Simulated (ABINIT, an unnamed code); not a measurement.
## GaP (P6_3mc): one start, several treatments of the self-energy

How much does the gap of GaP (P6_3mc) depend on the approximation to the self-energy?

Main program and level: ABINIT 10.8.3; LDA and many-body steps on it, plane waves.

## (1) Starting point

It takes space group P6_3mc (No. 186, hexagonal). The conventional cell has a = 3.842 Å, b = 3.842 Å, c = 6.333 Å, α = 90.00°, β = 90.00°, γ = 120.00°. Ga has 4 P at 2.36 to 2.37 Å nearest. Nearest to P lie 4 Ga at 2.36 to 2.37 Å. Farther neighbours are not listed.

The cell and positions are those that the Materials Project relaxed with its own functionals (PBE, PBE+U or r2SCAN), kept fixed. This is not the form that GaP usually takes at ambient conditions.

## (2) Empty states on the mesh, 3×3×2 mesh, 599 bands

This step: ABINIT 10.8.3; DFT, LDA, plane waves, norm-conserving pseudopotentials.

The sums over transitions need many empty states on a uniform mesh; this step solves for them.

The input, run.abi:

```
acell 3*1.0 Angstrom
rprim 
  3.841718884622 -0.000000000005 0.000000000000
  -1.920859442307 3.327026148284 0.000000000000
  0.000000000000 0.000000000000 6.332932730000
ntypat 2
znucl 31 15
natom 4
typat 1 1 2 2
xred 
  0.666666666667 0.333333333333 0.500054490000
  0.333333333333 0.666666666667 0.000054490000
  0.666666666667 0.333333333333 0.873945510000
  0.333333333333 0.666666666667 0.373945510000
pp_dirpath "pseudos"
pseudos "Ga.upf, P.upf"
ecut 45
ngkpt 3 3 2
nshiftk 1
shiftk 0 0 0
kptopt 1
chksymbreak 0
iscf -2
irdden 1
istwfk *1
nband 599
nbdbuf 54
tolwfr 1e-09
nstep 60
prtvol 0
indata_prefix "in"
outdata_prefix "out"
tmpdata_prefix "tmp"
```

Started as:

```
$ OMP_NUM_THREADS=1 mpirun -n 6 abinit run.abi > log
```

Numbers of over 12 decimals in the logs are rounded to 6 here.

What it wrote:

```text
.Version 10.8.3 of ABINIT. v10.8.2 released Aug 2026.

 Symmetries : space group P6_3 m c (#186); Bravais hP (primitive hexag.)
[... echo of the input left out ...]
== DATASET  1 ==================================================================
-   mpi_nproc: 6, omp_nthreads: 1 (-1 if OMP is not activated)

--- !DatasetInfo
iteration_state: {dtset: 1, }
dimensions: {natom: 4, nkpt: 6, mband: 599, nsppol: 1, nspinor: 1, nspden: 1, mpw: 7893, }
cutoff_energies: {ecut:  45.0, pawecutdg:  -1.0, }
[...]
7.41345    7.47438    7.47458    7.47932    7.47961    7.49501    7.49804    7.49862
   7.50161    7.50181    7.53958    7.54064    7.55404    7.55918    7.56133    7.56534
   7.56665    7.56989    7.57646    7.58856    7.59107    7.60091    7.60842
 prteigrs : prtvol=0 or 1, do not print more k-points.

== END DATASET(S) ==============================================================
================================================================================

 -outvars: echo values of variables after computation  --------
            nband         599
             nkpt           6
          spgroup         186
 [... the other variables as echoed above ...]

 Calculation completed.
```

Elapsed: 14 min, on 6 MPI ranks of Arm Neoverse N1, shared host; peak memory 1.1 GiB; 83 min of CPU time.

Numbers from this step:

| Quantity | Value |
| --- | --- |
| gap | 1.189 eV |
| k of the valence top | 0, 0, 0 |
| k of the conduction bottom | 0, 0, 0 |
| least direct gap | 1.189 eV |
| k points computed | 6 |
| lowest point of the top converged band, above the valence top | 182.9732 eV |

On this mesh the gap is 1.189 eV.

The density comes from a self-consistent run that is not shown.

## (3) Screening, 3×3×2 mesh, 238 bands, screening to 176.9 eV

The RPA dielectric matrix is built and inverted for each q.

This step: RPA screening on LDA, plane waves, norm-conserving pseudopotentials.

Changes to run.abi since step 2:

```diff
@@ -22,10 +22,11 @@
 chksymbreak 0
-iscf -2
-irdden 1
 istwfk *1
-nband 599
-nbdbuf 54
-tolwfr 1e-09
-nstep 60
-prtvol 0
+occopt 1
+irdwfk 1
+optdriver 3
+nband 238
+ecuteps 6.5
+inclvkb 2
+awtr 1
+symchi 1
 indata_prefix "in"
```

Started as:

```
$ OMP_NUM_THREADS=1 mpirun -n 8 abinit run.abi > log
```

What it wrote:

```text
.Version 10.8.3 of ABINIT. v10.8.2 released Aug 2026.

 Symmetries : space group P6_3 m c (#186); Bravais hP (primitive hexag.)
[... echo of the input left out ...]
== DATASET  1 ==================================================================
-   mpi_nproc: 8, omp_nthreads: 1 (-1 if OMP is not activated)

--- !DatasetInfo
iteration_state: {dtset: 1, }
dimensions: {natom: 4, nkpt: 6, mband: 238, nsppol: 1, nspinor: 1, nspden: 1, mpw: 7893, }
cutoff_energies: {ecut:  45.0, pawecutdg:  -1.0, }
electrons: {nelect:   5.20000000E+01, charge:   0.00000000E+00, occopt:   1.00000000E+00, tsmear:   1.00000000E-02, }

 SCREENING: Calculation of the susceptibility and dielectric matrices

 Based on a program developped by R.W. Godby, V. Olevano, G. Onida, and L. Reining.
 Incorporated in ABINIT by V. Olevano, G.-M. Rignanese, and M. Torrent.
.Using double precision arithmetic ; gwpc =  8

[... cell and pseudopotentials left out ...]
--------------------------------------------------------------------------------

 ==== K-mesh for the wavefunctions ====
 Number of points in the irreducible wedge :     6
[... list of points left out ...]
 Together with 12 symmetry operations and time-reversal symmetry
 yields    18 points in the full Brillouin Zone.

 ==== Q-mesh for the screening function ====
 Number of points in the irreducible wedge :     6
[... list of points left out ...]
 Together with 12 symmetry operations and time-reversal symmetry
 yields    18 points in the full Brillouin Zone.

 setmesh: FFT mesh size selected  =    27x   27x   50
          total number of points  =        36450

 vcoul_init : cutoff-mode = AUXILIARY_FUNCTION
 q-points for optical limit:   1
     1)      0.000010    0.000020    0.000030

- screening: taking advantage of time-reversal symmetry
- Maximum band index for partially occupied states nbvw = 26
- Remaining bands to be divided among processors   nbcw = 212
- Number of bands treated by each node ~26

 Number of electrons calculated from density =   52.0000; Expected =   52.0000
 average of density, n =  0.095196
 r_s =    1.3586
 omega_plasma =   29.7622 [eV]

 calculating chi0 at frequencies [eV] :
  1    0.000000E+00    0.000000E+00
  2    0.000000E+00    2.976224E+01

--------------------------------------------------------------------------------
  q-point number  1        q = ( 0.000000, 0.000000, 0.000000) [r.l.u.]
--------------------------------------------------------------------------------
[... chi0 elements left out ...]
 For q-point:  0.000010 0.000020 0.000030
  dielectric constant =  21.6803
  dielectric constant without local fields =  23.6330

  Average fulfillment of the sum rule on Im[epsilon] for q-point    1 :     49.99  [%]
[... wings left out ...]
  q-point number  2        q = ( 0.333333, 0.000000, 0.000000) [r.l.u.]
--------------------------------------------------------------------------------
[... chi0 elements left out ...]
  Average fulfillment of the sum rule on Im[epsilon] for q-point    2 :     52.11  [%]

 [... 4 further q-points ...]
```

It took 2.1 min on 8 MPI ranks; peak memory 2.6 GiB; 17 min of CPU time.

Numbers from this step:

| Item | Value |
| --- | --- |
| ε∞ with local fields, on this mesh, along the program's q direction | 21.68 |
| the same without local fields | 23.63 |
| plasma frequency | 29.76 eV |
| plane waves in the screening matrix | 415 |

Local fields lower ε∞ by 8 %. On a Γ-centred mesh this coarse the value itself is usually too large, while a short band sum pulls it down.

## (4) G0W0, Godby-Needs plasmon pole

The self-energy is evaluated for the states that the input lists, and the levels follow from it, in one-shot runs by the linearised quasiparticle equation.

This step: G0W0 on LDA, plane waves, norm-conserving pseudopotentials.

Changes to run.abi since step 3:

```diff
@@ -25,8 +25,15 @@
 irdwfk 1
-optdriver 3
+optdriver 4
 nband 238
+gwcalctyp 0
+ecutsigx 45
+symsigma 1
+nkptgw 1
+kptgw 
+  0.0000000000 0.0000000000 0.0000000000
+bdgw 
+  25 28
 ecuteps 6.5
-inclvkb 2
-awtr 1
-symchi 1
+irdscr 1
+ppmodel 1
 indata_prefix "in"
```

What it wrote:

```text
.Version 10.8.3 of ABINIT. v10.8.2 released Aug 2026.

 Symmetries : space group P6_3 m c (#186); Bravais hP (primitive hexag.)
[... echo of the input left out ...]
== DATASET  1 ==================================================================
-   mpi_nproc: 8, omp_nthreads: 1 (-1 if OMP is not activated)

--- !DatasetInfo
iteration_state: {dtset: 1, }
dimensions: {natom: 4, nkpt: 6, mband: 238, nsppol: 1, nspinor: 1, nspden: 1, mpw: 7893, }
cutoff_energies: {ecut:  45.0, pawecutdg:  -1.0, }
electrons: {nelect:   5.20000000E+01, charge:   0.00000000E+00, occopt:   1.00000000E+00, tsmear:   1.00000000E-02, }

 SIGMA: Calculation of the GW corrections

 Based on a program developped by R.W. Godby, V. Olevano, G. Onida, and L. Reining.
 Incorporated in ABINIT by V. Olevano, G.-M. Rignanese, and M. Torrent.
.Using double precision arithmetic ; gwpc =  8

[... cell and pseudopotentials left out ...]
--------------------------------------------------------------------------------

 ==== K-mesh for the wavefunctions ====
 Number of points in the irreducible wedge :     6
[... list of points left out ...]
 Together with 12 symmetry operations and time-reversal symmetry
 yields    18 points in the full Brillouin Zone.

 ==== Q-mesh for screening function ====
 Number of points in the irreducible wedge :     6
[... list of points left out ...]
 Together with 12 symmetry operations and time-reversal symmetry
 yields    18 points in the full Brillouin Zone.

 vcoul_init : cutoff-mode = AUXILIARY_FUNCTION
 q-points for optical limit:   1
     1)      0.000010    0.000020    0.000030
 setmesh: FFT mesh size selected  =    45x   45x   80
          total number of points  =       162000

 Number of electrons calculated from density =   52.0000; Expected =   52.0000
 average of density, n =  0.095196
 r_s =    1.3586
 omega_plasma =   29.7622 [eV]

 === KS Band Gaps ===
  >>>> For spin  1
   Minimum direct gap =   1.1884 [eV], located at k-point      :   0.0000  0.0000  0.0000
   Fundamental gap    =   1.1884 [eV], Top of valence bands at :   0.0000  0.0000  0.0000
                                       Bottom of conduction at :   0.0000  0.0000  0.0000
 SIGMA fundamental parameters:
 PLASMON POLE MODEL  1
 number of plane-waves for SigmaX                 7825
 number of plane-waves for SigmaC and W            415
 number of plane-waves for wavefunctions          7825
 number of bands                                   238
 number of independent spin polarizations            1
 number of spinorial components                      1
 number of k-points in IBZ                           6
 number of q-points in IBZ                           6
 number of symmetry operations                      12
 number of k-points in BZ                           18
 number of q-points in BZ                           18
 number of frequencies for dSigma/dE                 9
 frequency step for dSigma/dE [eV]                0.25
 number of omega for Sigma on real axis              0
 max omega for Sigma on real axis  [eV]           0.00
 zcut for avoiding poles [eV]                     0.10

 EPSILON^-1 parameters (SCR file):
 dimension of the eps^-1 matrix on file            415
 dimension of the eps^-1 matrix used               415
 number of plane-waves for wavefunctions          7825
 number of bands                                   238
 number of q-points in IBZ                           6
 number of frequencies                               2
 number of real frequencies                          1
 number of imag frequencies                          1

 matrix elements of self-energy operator (all in [eV])

 Perturbative Calculation

--- !SelfEnergy_ee
iteration_state: {dtset: 1, }
kpoint     : [   0.000,    0.000,    0.000, ]
spin       : 1
KS_gap     :    1.188
QP_gap     :    2.193
Delta_QP_KS:    1.005
data: !SigmaeeData |
     Band     E0 <VxcDFT>   SigX SigC(E0)      Z dSigC/dE  Sig(E)    E-E0       E
       25   5.178 -13.249 -15.208   1.236   0.781  -0.280 -13.814  -0.564   4.614
       26   5.178 -13.249 -15.208   1.236   0.781  -0.280 -13.814  -0.564   4.614
       27   6.366 -12.238  -7.446  -4.240   0.798  -0.254 -11.798   0.440   6.807
       28   6.783 -13.132  -8.164  -4.333   0.789  -0.267 -12.631   0.501   7.284

== END DATASET(S) ==============================================================
================================================================================

 -outvars: echo values of variables after computation  --------
           etotal      0.0000000000E+00
            nband         238
             nkpt           6
          spgroup         186
 [... the other variables as echoed above ...]

 Calculation completed.
```

The job ended after 16 s (8 MPI ranks; peak memory 2.1 GiB).

This step gave:

| Item | Value |
| --- | --- |
| G0W0 gap on the points computed | 2.193 eV |
| starting gap on the mesh | 1.189 eV |
| k of the valence top | 0, 0, 0 |
| k of the conduction bottom | 0, 0, 0 |
| Z at the valence top | 0.781 |
| Z at the conduction bottom | 0.798 |
| least direct G0W0 gap on the computed points | 2.193 eV |

The gap on the mesh goes from 1.19 eV to 2.19 eV, a correction of +1.00 eV.

## (5) G0W0, Hybertsen-Louie plasmon pole

Changes to run.abi since step 4:

```diff
@@ -37,3 +37,3 @@
 irdscr 1
-ppmodel 1
+ppmodel 2
 indata_prefix "in"
```

What it wrote:

```text
.Version 10.8.3 of ABINIT. v10.8.2 released Aug 2026.

 Symmetries : space group P6_3 m c (#186); Bravais hP (primitive hexag.)
[... echo of the input left out ...]
== DATASET  1 ==================================================================
-   mpi_nproc: 8, omp_nthreads: 1 (-1 if OMP is not activated)

--- !DatasetInfo
iteration_state: {dtset: 1, }
dimensions: {natom: 4, nkpt: 6, mband: 238, nsppol: 1, nspinor: 1, nspden: 1, mpw: 7893, }
cutoff_energies: {ecut:  45.0, pawecutdg:  -1.0, }
electrons: {nelect:   5.20000000E+01, charge:   0.00000000E+00, occopt:   1.00000000E+00, tsmear:   1.00000000E-02, }

 SIGMA: Calculation of the GW corrections

 Based on a program developped by R.W. Godby, V. Olevano, G. Onida, and L. Reining.
 Incorporated in ABINIT by V. Olevano, G.-M. Rignanese, and M. Torrent.
.Using double precision arithmetic ; gwpc =  8

[... cell and pseudopotentials left out ...]
--------------------------------------------------------------------------------

 ==== K-mesh for the wavefunctions ====
 Number of points in the irreducible wedge :     6
[... list of points left out ...]
 Together with 12 symmetry operations and time-reversal symmetry
 yields    18 points in the full Brillouin Zone.

 ==== Q-mesh for screening function ====
 Number of points in the irreducible wedge :     6
[... list of points left out ...]
 Together with 12 symmetry operations and time-reversal symmetry
 yields    18 points in the full Brillouin Zone.

 vcoul_init : cutoff-mode = AUXILIARY_FUNCTION
 q-points for optical limit:   1
     1)      0.000010    0.000020    0.000030
 setmesh: FFT mesh size selected  =    45x   45x   80
          total number of points  =       162000

 Number of electrons calculated from density =   52.0000; Expected =   52.0000
[...]
number of k-points in IBZ                           6
 number of q-points in IBZ                           6
 number of symmetry operations                      12
 number of k-points in BZ                           18
 number of q-points in BZ                           18
 number of frequencies for dSigma/dE                 9
 frequency step for dSigma/dE [eV]                0.25
 number of omega for Sigma on real axis              0
 max omega for Sigma on real axis  [eV]           0.00
 zcut for avoiding poles [eV]                     0.10

 EPSILON^-1 parameters (SCR file):
 dimension of the eps^-1 matrix on file            415
 dimension of the eps^-1 matrix used               415
 number of plane-waves for wavefunctions          7825
 number of bands                                   238
 number of q-points in IBZ                           6
 number of frequencies                               2
 number of real frequencies                          1
 number of imag frequencies                          1

 matrix elements of self-energy operator (all in [eV])

 Perturbative Calculation

--- !SelfEnergy_ee
iteration_state: {dtset: 1, }
kpoint     : [   0.000,    0.000,    0.000, ]
spin       : 1
KS_gap     :    1.188
QP_gap     :    2.344
Delta_QP_KS:    1.155
data: !SigmaeeData |
     Band     E0 <VxcDFT>   SigX SigC(E0)      Z dSigC/dE  Sig(E)    E-E0       E
       25   5.178 -13.249 -15.208   0.582   0.852  -0.173 -14.423  -1.173   4.004
       26   5.178 -13.249 -15.208   0.582   0.852  -0.173 -14.423  -1.173   4.005
       27   6.366 -12.238  -7.446  -4.813   0.855  -0.169 -12.256  -0.018   6.348
       28   6.783 -13.132  -8.164  -5.037   0.857  -0.167 -13.192  -0.060   6.723

== END DATASET(S) ==============================================================
================================================================================

 -outvars: echo values of variables after computation  --------
           etotal      0.0000000000E+00
            nband         238
             nkpt           6
          spgroup         186
 [... the other variables as echoed above ...]

 Calculation completed.
```

It took 16 s on 8 MPI ranks; peak memory 2 GiB; 2.1 min of CPU time.

This step gave:

```yaml
g0w0_gap_on_the_points_computed: 2.343 eV
starting_gap_on_the_mesh: 1.189 eV
k_of_the_valence_top: 0, 0, 0
k_of_the_conduction_bottom: 0, 0, 0
z_at_the_valence_top: 0.852
z_at_the_conduction_bottom: 0.855
least_direct_g0w0_gap_on_the_computed_points: 2.343 eV
```

Against G0W0 in ABINIT (3×3×2 mesh, 238 bands, screening to 176.9 eV, Godby-Needs plasmon pole), the gap moves by +0.150 eV.

(Continued in part 2 of 2.)

[Paths, hosts, dates, memory and timing lines, banners, echoed tables and standing remarks are left out of the program output.]

[Logs are printed without paths, hosts, clocks, repeated set-up lines and the standing remarks that a program may print on its own settings, such as how far it seeks lower states.]

[Runs of the session that timed out or met a known fault of the program may be left out.]

[Hosts, paths, dates, database ids (printed as entryN), source tags and the programs' standing remarks are cut or masked in the printed files.]

[G0W0 gaps are taken among the corrected bands and points alone; a level outside them can change the order at an edge.]

[Where the unnamed code stands beside ABINIT at settings called matched, ABINIT's density can come from a denser mesh and the files from another edition; pairs whose starting gaps differed by over 0.03 eV were left out, so agreement reads better than it is.]
